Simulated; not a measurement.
# TlBr (Fm-3m): a volume series of phonon spectra, part 3 of 5

Which modes of TlBr drive its thermal expansion? The starting cell is a computed one from a database.

DFT LDA, scalar-relativistic, plane waves, PAW.

So far. Step 2 (Probe on a coarse mesh): The start is under -2.3 GPa at this level and looks like an insulator or semiconductor on this mesh. Step 5 (Tight relaxation): The residual pressure is -0.0086 GPa, small enough for phonons.

### Step 6. Phonons, V/V0 1

The same q-mesh and k-mesh are kept at every volume, so that much of their error can cancel in the differences.

Contents of input.yaml:

```yaml
crystal:
  lattice:
    - [0.0, 3.2108040999, 3.2108040999]
    - [3.2108040999, 0.0, 3.2108040999]
    - [3.2108040999, 3.2108040999, 0.0]
  atoms:
    - { symbol: Tl, position: [0.0, 0.0, 0.0] }
    - { symbol: Br, position: [0.5, 0.5, 0.5] }
kpoints:
  mp_grid: { grid: [8, 8, 8] }
hamiltonian:
  xc: lda
scf:
  occupations: { method: fixed }
output:
  eigenvalues: true
phonons:
  method: dfpt
  dielectric: true
  rigid_motions: translations
  qmesh: [4, 4, 4]
  temperatures: { t_max: 1000, t_step: 50 }
  qpath:
    path:
      - [[0.0, 0.0, 0.0], [0.5, 0.0, 0.5], [0.625, 0.25, 0.625]]
      - [[0.375, 0.375, 0.75], [0.0, 0.0, 0.0], [0.5, 0.5, 0.5], [0.5, 0.25, 0.75], [0.5, 0.0, 0.5]]
    npoints: 10
```

Run with:

```bash
> dft run input.yaml --threads 2 --pin off --max-ram 5120MiB --backend cpu --events-out ev --progress --plain --runs-dir out
```

Numbers of over 12 decimals in the logs are rounded to 6 here.

The program printed:

```text
[...]
Crystal: 2 atoms, lattice volume = 66.202 Å³
Basis set: ecut = 420 eV, 1291 PW (Γ), exchange–correlation on 64×64×64 points (8 copies of the dense FFT grid, shifted against one another)
Bands: 14, of which v1, the nominal top of the filled ones, is band 10 counted from 1 (9 counted from 0)
Symmetry: 48 space group operations
k-points: 59 of 512 (irreducible under 8 space group operations, time reversal used)
[...]
SCF iter   1: F=—  HF=-13841.896153 eV  |F-HF|=—  |Δ(HF+E_count)|=         —  Δρ=4.43e-3  dr2=1.39e-2  ethr=1.77e-3  ⟨swp⟩=5.1  Hψ=3921  notcnv=0  defer=85
[...]
SCF iter   7: F=-13841.889180 eV  HF=-13841.889180 eV  |F-HF|=3.64e-12  |Δ(HF+E_count)|=  2.89e-10  Δρ=2.94e-7  dr2=2.59e-11  ethr=1.00e-12  ⟨swp⟩=9.0  Hψ=5573  notcnv=0
SCF 1 converged in 7 iterations: F = -13841.889180 eV  dr2 = 2.59e-11
[...]
DFPT response loops at Γ: preconditioner auto → none (the input reference at scf.mixing.eps_inf says where Resta's filter doesn't serve); β = 0.50; Broyden in place of MSR1
── the response to a field inside a basis, on 8×8×8 k-points: an SCF that follows is theirs, and a resumed run solves both again ──
Bands: 11, of which v1, the nominal top of the filled ones, is band 10 counted from 1 (9 counted from 0)
k-points: 60 of 512 (irreducible under 12 space group operations)
[...]
Eigensolver: Dense (60 Hₖ)
SCF iter   1: F=—  HF=-13841.888007 eV  |F-HF|=—  |Δ(HF+E_count)|=         —  Δρ=4.73e-5  dr2=3.37e-7  ethr=1.00e-1
[...]
SCF iter   2: F=-13841.888007 eV  HF=-13841.888007 eV  |F-HF|=1.67e-7  |Δ(HF+E_count)|=   4.29e-7  Δρ=2.28e-5  dr2=7.73e-8  ethr=1.69e-9
SCF 1 converged in 2 iterations: F = -13841.888007 eV  dr2 = 7.73e-8
[...]
NSCF: frozen V_eff on 29 k-points
[...]
DFPT response loops at q = (0, 0, 0.25) (fractional): preconditioner auto → Resta (q_TF=auto, 2.235 Å⁻¹)  ε∞=6.3 (no band partly filled); β = 1.00, the filter's whole step (`scf.mixing.beta` (0.50) is not read by the response loops at its default; to damp them type it under 1.00, their step now; it binds the ground state too); Broyden in place of MSR1
[...]
SCF converged after 7 iterations
Free energy (F): -13841.889180 eV
[...]
Internal energy: -13841.889180 eV  (E = F + TS)
E sigma→0 (E₀):  -13841.889180 eV
Fermi energy:    4.896357 eV
[...]
--- Band table (eV; the first three rows and the last of 59) ---
  k-point 0: bands = [... 6 lower, 0.2698, 2.6892, 2.6892, 2.6892, 11.0824, 11.0824, 11.0824, 12.6046]
  k-point 1: bands = [... 6 lower, -0.0173, 2.7209, 2.7209, 3.0398, 9.8451, 10.4837, 10.4837, 12.4300]
  k-point 2: bands = [... 6 lower, -0.5393, 2.8022, 2.8022, 3.7531, 8.2303, 9.5397, 9.5397, 12.4240]
  k-point 58: bands = [... 6 lower, -0.1299, 1.4780, 1.4780, 3.7873, 8.3906, 9.7247, 9.7247, 13.6589]
--- Phonons (Γ-DFPT): 2 representative perturbations + reference, on 59 of 512 k-points (Σ response iterations 6) ---
  k mesh reduced under 8 symmetry operations, with k and −k counted as one. Each operation leaves every solved perturbation unchanged. A smaller set is not considered because the run solves the response to a homogeneous field
  ASR residual: 2.298e-4 → 0.000e0 eV/Å²; symmetrization residual: 6.091e-6 eV/Å²
  ASR residual per site (eV/Å²): 2.30e-4 3.42e-5
  Γ frequencies (cm⁻¹): 0.00 0.00 0.00 67.52 67.52 67.52
  ε∞ (high-frequency dielectric tensor):
        6.014025    -0.000000     0.000000
       -0.000000     6.014025     0.000000
        0.000000     0.000000     6.014025
  ε⁰ (static dielectric tensor: ions relaxed, cell fixed):
       17.268106    -0.000000    -0.000000
       -0.000000    17.268106     0.000000
       -0.000000     0.000000    17.268106
  ε⁰ − ε∞ (ionic part):
       11.254081    -0.000000    -0.000000
       -0.000000    11.254081     0.000000
       -0.000000     0.000000    11.254081
  softest optical mode at Γ: 67.52 cm⁻¹; the repairs (sum rule, projections) moved no ω² at Γ by more than (0.66 cm⁻¹)²
  Born effective charges Z* (e; rows j = field, columns β = displacement):
    site 0:
         1.99135   -0.00000   -0.00000
         0.00000    1.99135   -0.00000
         0.00000   -0.00000    1.99135
    site 1:
        -1.99135    0.00000    0.00000
        -0.00000   -1.99135    0.00000
        -0.00000    0.00000   -1.99135
  Z* charge neutrality: 2.334e-3 e pre-enforcement
  solved inside a basis spanned on kpoints, on 8×8×8 k-points, its susceptibility summed on 12×12×12: ε∞ is read to err by 1.9e-2, Z* by 1.5e-2 e (field_mesh: kpoints solves on kpoints); Z* is corrected for what the basis lacks
  optical modes at Γ without the LO–TO term, one row a degenerate level:
      ω (cm⁻¹)  modes    IR ((D/Å)²/amu)
         67.52      3             4.7778
  optical modes at Γ + LO–TO along q̂ = [1.0000, 0.0000, 0.0000]:
      ω (cm⁻¹)  modes    IR ((D/Å)²/amu)
         67.52      2             3.1852
        114.41      1             1.5926
  optical modes at Γ + LO–TO along q̂ = [0.0000, 1.0000, 0.0000]:
      ω (cm⁻¹)  modes    IR ((D/Å)²/amu)
         67.52      2             3.1852
        114.41      1             1.5926
  optical modes at Γ + LO–TO along q̂ = [0.0000, 0.0000, 1.0000]:
      ω (cm⁻¹)  modes    IR ((D/Å)²/amu)
         67.52      2             3.1852
        114.41      1             1.5926
--- Phonons (arbitrary-q DFPT): 8 irreducible q on the 4×4×4 mesh ---
  q = [0.0000, 0.0000, 0.0000] (star 1, of the zone-centre solve; hermiticity 1.26e-5, symmetrization 9.40e-13): -0.00 0.00 0.00 67.52 67.52 67.52
  q = [0.0000, 0.0000, 0.2500] (star 8, 2 solved perturbations on 288 of 512 k-point pairs; hermiticity 6.28e-6, symmetrization 3.98e-12): 29.63 29.63 43.67 78.63 78.63 112.83
[...]
q = [0.0000, 0.2500, 0.2500] (star 6, 4 solved perturbations in 528 linear systems a pass and spin channel, the states on 164 of 512 k-point pairs; hermiticity 9.33e-6, symmetrization 1.05e-12): 12.27 12.27 55.72 69.38 69.38 96.17
[...]
sum rule: each row above includes the acoustic sum rule's correction from the zone centre's row sums; it moved no ω² by more than (0.55 cm⁻¹)²
  mesh force constants: q→R imaginary residual 4.05e-18; ASR residual 2.298e-4 → 0.000e0 eV/Å²; symmetrization residual 4.996e-16 eV/Å²
  interpolated dispersion: 63 rows × 6 modes
  density of states and harmonic sums: on the 20×20×20 q-mesh, interpolated from the force constants of a 4×4×4 supercell (with the dipole–dipole term)
  largest difference from the sums on the solved wave vectors: F 7.09e-3 eV, S 1.11e-5 and C_V 4.01e-6 eV/K
  zero-point energy: 0.022107 eV/cell   skipped modes (ω ≤ 0): 3   left out of the sums: 6.25e-5 of the cell's modes: C_V's classical limit lies that fraction below 3 k_B per atom; for a crystal, a wire or a layer, F and S can be off by more, and a phonons.interpolated_qmesh denser along its periods is the remedy for the sampling
```

Elapsed: 3.3 min, on 2 threads of Arm Neoverse V1, shared host; peak memory 1.1 GiB.

This step gave:

| Item | Value |
| --- | --- |
| Γ frequencies | 0, 0, 0, 67.52, 67.52, 67.52 cm⁻¹ (negative: imaginary) |
| lowest frequency on the path | 0 cm⁻¹ |
| zero-point energy | 0.02211 eV/cell |
| point group | m-3m |
| highest frequency | 114.4 cm⁻¹ |
| Debye temperature from the second moment | 121 K |

LO-TO term included. Phonon branches along the path, in cm⁻¹:

```tsv
point	branch 1	branch 2	branch 3	branch 4	branch 5	branch 6
Γ	0	0	0	68	68	114
halfway	12	12	56	69	69	96
X	14	14	20	64	67	67
halfway	22	23	27	65	69	75
U	26	33	44	67	75	88
jump to K	26	33	44	67	75	88
halfway	16	36	53	72	83	107
Γ	0	0	0	68	68	114
halfway	30	30	44	79	79	113
L	39	39	68	87	87	105
halfway	36	37	54	80	81	98
W	20	20	50	67	67	91
halfway	18	24	37	66	69	81
X	14	14	20	64	67	67
```

The phonon branches as a text plot (rows in cm⁻¹):

```
    112 |****                    **************
    107 |                       *              ***
    102 |    **                *                  ****
     98 |      *            ***                       **
     93 |                  *                            ****
     88 |       *        **                     ****        *
     83 |                   *****            ***    **       *
     79 |        *      *  *     *          *         **      *
     74 |              * **     ****      **            *
     69 |***********************  ********       **      ********
     64 |           *****                      **  *        *****
     60 |                   ****                    **
     55 |      **               *             *       *
     50 |    **  *         *                 *         *****
     45 |                 *      *          *               *
     41 |   *     **     *  ***                 *****        *
     36 |               *  *   ** **       *  **     ***
     31 |                **      *          **          *     *
     26 |  *        *  *****      ***     **
     21 |            ***    ***     *    **              ********
     17 | *      **** *        ***       *                  *****
     12 |   *****    *            ****  *                       *
      7 | **                         *  *
      2 |*                            **
         Γ           X  U|K            Γ         L        W     X
```

Tetrahedra on 20 20 20, mean over bins of 1 cm⁻¹. Phonon density of states against wavenumber; read off at these points:

wavenumber (cm⁻¹), phonon density of states (1/cm⁻¹/cell) and a bar:
```
      0.5      0.000 
      3.5      0.000 
      6.5      0.001 
      9.5      0.003 
     12.5      0.012 ##
     15.5      0.031 ####
     18.5      0.057 ########
     22.5      0.072 ##########
     25.5      0.081 ###########
     28.5      0.074 ##########
     31.5      0.078 ###########
     34.5      0.094 #############
     37.5      0.154 #####################
     38.5      0.218 ##############################
     40.5      0.016 ##
     43.5      0.021 ###
     46.5      0.031 ####
     49.5      0.055 ########
     52.5      0.060 ########
     53.5      0.075 ##########
     55.5      0.050 #######
     59.5      0.039 #####
     62.5      0.010 #
     65.5      0.016 ##
     68.5      0.084 ############
     70.5      0.171 ########################
     71.5      0.169 #######################
     74.5      0.105 ##############
     77.5      0.092 #############
     80.5      0.092 #############
     83.5      0.102 ##############
     84.5      0.110 ###############
     86.5      0.089 ############
     89.5      0.023 ###
     92.5      0.039 #####
     95.5      0.046 ######
     96.5      0.045 ######
     99.5      0.042 ######
    102.5      0.037 #####
    105.5      0.029 ####
    108.5      0.021 ###
    111.5      0.018 ###
    114.5      0.006 #
```

Harmonic. Thermo, by row:

```tsv
T (K)	F_vib (meV/atom)	S (J/mol-atom/K)	C_V (J/mol-atom/K)
0	11.05	0	0
50	7.13	17.91	19.24
100	-6.36	32.86	23.23
150	-26.03	42.49	24.15
200	-49.95	49.49	24.49
250	-77.07	54.98	24.65
300	-106.8	59.48	24.74
350	-138.6	63.3	24.79
400	-172.3	66.61	24.83
450	-207.6	69.54	24.85
500	-244.3	72.16	24.87
550	-282.3	74.53	24.88
600	-321.5	76.69	24.89
650	-361.8	78.69	24.9
700	-403	80.53	24.91
750	-445.2	82.25	24.91
800	-488.3	83.86	24.91
850	-532.1	85.37	24.92
900	-576.7	86.79	24.92
950	-622.1	88.14	24.92
1000	-668.1	89.42	24.92
```

Phonopy on the run's constants, 15x15x15 mesh, Gaussian sigma 2.0 cm⁻¹. The modes by wavenumber; read off at these points; values in 1/cm⁻¹/cell:

```tsv
wavenumber (cm⁻¹)	Br	Tl
-5.0	0	7.8e-6
0.0	5.0e-5	1.3e-4
5.0	1.7e-4	4.5e-4
10.0	0.00158	0.00433
15.0	0.00878	0.0226
20.0	0.0183	0.0447
23.8	0.0209	0.0528
25.0	0.0207	0.0544
30.0	0.0145	0.0601
35.0	0.00971	0.0957
37.6	0.00698	0.115
40.0	0.00462	0.0700
45.0	0.00435	0.0234
50.0	0.00694	0.0424
53.2	0.0077	0.0489
55.0	0.00724	0.0470
60.0	0.00356	0.0257
65.0	0.0125	0.0134
70.0	0.0851	0.0374
71.4	0.0958	0.0381
75.0	0.0809	0.0240
80.0	0.0778	0.0132
83.6	0.0885	0.00843
85.0	0.0824	0.00639
90.0	0.0310	0.00188
95.0	0.0407	0.00165
96.6	0.0423	0.0016
100.0	0.0389	0.00171
105.0	0.0281	0.00257
110.0	0.0164	0.00343
115.0	0.00564	0.00172
120.0	4.0e-5	1.0e-5
125.0	0	0
```

Born charge (rows field, columns displacement) (e), principal values of the symmetric part by kind of site:

```tsv
atom	atoms with these values	low	middle	high	mean
Tl1	1	1.99	1.99	1.99	1.99
Br2	1	-1.99	-1.99	-1.99	-1.99
```

In full for Br2:

```
-1.99  0.00  0.00
 0.00 -1.99  0.00
 0.00  0.00 -1.99
```

ε∞:

```
6.01 0.00 0.00
0.00 6.01 0.00
0.00 0.00 6.01
```

No LO-TO term. Modes at Γ, with each element's share of the kinetic energy:

```tsv
mode	frequency (cm⁻¹)	symmetry	Tl %	Br %
1	0.0	T1u	72	28
2	0.0	T1u	72	28
3	0.0	T1u	72	28
4	67.5	T1u	28	72
5	67.5	T1u	28	72
6	67.5	T1u	28	72
```

Displacements in mode 4 (67.5 cm⁻¹), the largest set to 1:
```
Tl1  0.00  0.17 -0.39
Br2  0.00 -0.44  1.00
```

No mode is imaginary beyond numerical noise at the solved wavevectors.

### Step 7. Single point at a scaled cell, V/V0 1.015

Symmetry fixes every atom, so a single point at the scaled cell gives the energy and pressure of this member.

The cell differs from the one that the last finished run ended in (a 4.541 → 4.563 Å, b 4.541 → 4.563 Å, c 4.541 → 4.563 Å).

input.yaml, the sections that differ from step 6:

```yaml
crystal:
  lattice:
    - [0.0, 3.2267785126, 3.2267785126]
    - [3.2267785126, 0.0, 3.2267785126]
    - [3.2267785126, 3.2267785126, 0.0]
  atoms:
    - { symbol: Tl, position: [0.0, 0.0, 0.0] }
    - { symbol: Br, position: [0.5, 0.5, 0.5] }
output:
  forces: true
  stress: true
  eigenvalues: true
# kpoints, hamiltonian, scf: as in step 6
# phonons: removed
```

The program printed:

```text
[...]
Crystal: 2 atoms, lattice volume = 67.195 Å³
Basis set: ecut = 420 eV, 1363 PW (Γ)
Bands: 14, of which v1, the nominal top of the filled ones, is band 10 counted from 1 (9 counted from 0)
Symmetry: 48 space group operations
[...]
k-points: 29 of 512
[...]
SCF iter   1: F=—  HF=-13841.894813 eV  |F-HF|=—  |Δ(HF+E_count)|=         —  Δρ=4.38e-3  dr2=1.38e-2  ethr=1.77e-3  ⟨swp⟩=5.1  Hψ=1908  notcnv=0  defer=38
[...]
SCF iter   6: F=-13841.887936 eV  HF=-13841.887936 eV  |F-HF|=3.40e-10  |Δ(HF+E_count)|=   6.09e-9  Δρ=1.45e-6  dr2=5.64e-10  ethr=3.94e-10  ⟨swp⟩=6.0  Hψ=2499  notcnv=0
SCF 1 converged in 6 iterations: F = -13841.887936 eV  dr2 = 5.64e-10
[...]
SCF converged after 6 iterations
Free energy (F): -13841.887936 eV
[...]
Internal energy: -13841.887936 eV  (E = F + TS)
E sigma→0 (E₀):  -13841.887936 eV
Fermi energy:    4.683875 eV
[...]
--- Stress (GPa, compression-positive) ---
       -0.386003      -0.000000       0.000000
        0.000000      -0.386003      -0.000000
       -0.000000      -0.000000      -0.386003
  P = ⅓ Tr σ = -0.3860 GPa (-3.860 kbar)
--- Band table (eV; the first three rows and the last of 29) ---
  k-point 0: bands = [... 6 lower, 0.1004, 2.5623, 2.5623, 2.5623, 10.8559, 10.8559, 10.8559, 12.4345]
  k-point 1: bands = [... 6 lower, -0.1692, 2.5925, 2.5925, 2.8949, 9.6412, 10.2767, 10.2767, 12.2520]
  k-point 2: bands = [... 6 lower, -0.6662, 2.6698, 2.6698, 3.5815, 8.0471, 9.3542, 9.3542, 12.2413]
  k-point 28: bands = [... 6 lower, -0.2620, 1.3798, 1.3798, 3.6136, 8.2125, 9.5253, 9.5253, 13.4519]
```

It took 0.93 s on 2 threads; peak memory 0.3 GiB; 1.7 s of CPU time.

Numbers from this step:

| Property | Result |
| --- | --- |
| pressure | -0.3860 GPa |
| gap on the k-mesh | 1.554 eV |
| volume per atom | 33.60 Å³ |

At this level the gap is 1.55 eV on the k-mesh of the self-consistent run, which can miss the band edges.

### Step 8. Phonons, V/V0 1.015

Phonons at this volume give one point of F(V, T); meshes stay fixed along the series.

input.yaml, the sections that differ from step 7:

```yaml
output:
  eigenvalues: true
phonons:
  method: dfpt
  dielectric: true
  rigid_motions: translations
  qmesh: [4, 4, 4]
  temperatures: { t_max: 1000, t_step: 50 }
  qpath:
    path:
      - [[0.0, 0.0, 0.0], [0.5, 0.0, 0.5], [0.625, 0.25, 0.625]]
      - [[0.375, 0.375, 0.75], [0.0, 0.0, 0.0], [0.5, 0.5, 0.5], [0.5, 0.25, 0.75], [0.5, 0.0, 0.5]]
    npoints: 10
# crystal, kpoints, hamiltonian, scf: as in step 7
```

The program printed:

```text
[...]
Crystal: 2 atoms, lattice volume = 67.195 Å³
Basis set: ecut = 420 eV, 1363 PW (Γ), exchange–correlation on 64×64×64 points (8 copies of the dense FFT grid, shifted against one another)
Bands: 14, of which v1, the nominal top of the filled ones, is band 10 counted from 1 (9 counted from 0)
Symmetry: 48 space group operations
k-points: 59 of 512 (irreducible under 8 space group operations, time reversal used)
[...]
optical modes at Γ + LO–TO along q̂ = [0.0000, 1.0000, 0.0000]:
      ω (cm⁻¹)  modes    IR ((D/Å)²/amu)
         64.13      2             3.1466
        112.30      1             1.5733
  optical modes at Γ + LO–TO along q̂ = [0.0000, 0.0000, 1.0000]:
      ω (cm⁻¹)  modes    IR ((D/Å)²/amu)
         64.13      2             3.1466
        112.30      1             1.5733
--- Phonons (arbitrary-q DFPT): 8 irreducible q on the 4×4×4 mesh ---
[...]
interpolated dispersion: 63 rows × 6 modes
[...]
[key lines of the parts left out:]
SCF converged after 7 iterations
Free energy (F): -13841.887935 eV
Fermi energy:    4.683865 eV
```

It took 3.4 min on 2 threads; peak memory 1.2 GiB; 6.8 min of CPU time.

LO-TO term included. Phonon branches along the path, in cm⁻¹:

```tsv
point	branch 1	branch 2	branch 3	branch 4	branch 5	branch 6
Γ	0	0	0	64	64	112
halfway	13	13	54	66	66	94
X	16	16	24	60	63	63
halfway	23	26	27	61	66	72
U	28	32	43	63	72	86
jump to K	28	32	43	63	72	86
halfway	17	34	52	68	80	104
Γ	0	0	0	64	64	112
halfway	28	28	43	76	76	110
L	38	38	67	84	84	103
halfway	35	36	53	77	77	96
W	22	22	48	63	63	89
halfway	19	26	36	62	65	78
X	16	16	24	60	63	63
```

The phonon branches as a text plot (rows in cm⁻¹):

```
    110 |****                    *************
    105 |                       *             ***
    101 |    **                *                 ****
     96 |      *            ***                      ***
     91 |                  *                            **
     87 |       *         *                               ***
     82 |                *  *****             ********       *
     77 |        *      *  *     *          **        *
     73 |              * **       **       *           **     *
     68 |  *****  **   **    ********    **      **     *      *
     63 |**     *************        ****      **  *     ********
     58 |            **     ****                    **         **
     54 |      **          *    *             *       *
     49 |    **  *                           *         *****
     44 |                 *      *          *               *
     40 |   *     **     *                       **          *
     35 |               *  ****** **       *  *** ******
     30 |           *    **      *          **          *     *
     26 |  *         ********     ***     **             * ******
     21 |              *     **          **               **** *
     16 | *     *******        ***  *                         ***
     12 |  *****                  ****  **
      7 | *                          *  *
      2 |*                            **
         Γ           X  U|K            Γ         L        W     X
```

No mode is imaginary beyond numerical noise at the solved wavevectors. The highest zone-centre mode (no LO–TO term) moved by -5.0 % for a volume change of +1.5 %.

[end of part 3 of 5]

[Logs are printed without paths, hosts, clocks, repeated set-up lines and the standing remarks that a program may print on its own settings, such as how far it seeks lower states.]

[Hosts, paths, dates, database ids (printed as entryN), source tags and the programs' standing remarks are cut or masked in the printed files.]

[A step with changed settings may run another functional than the one named; its input shows which.]

[Of the runs on displaced cells, only some may be shown.]
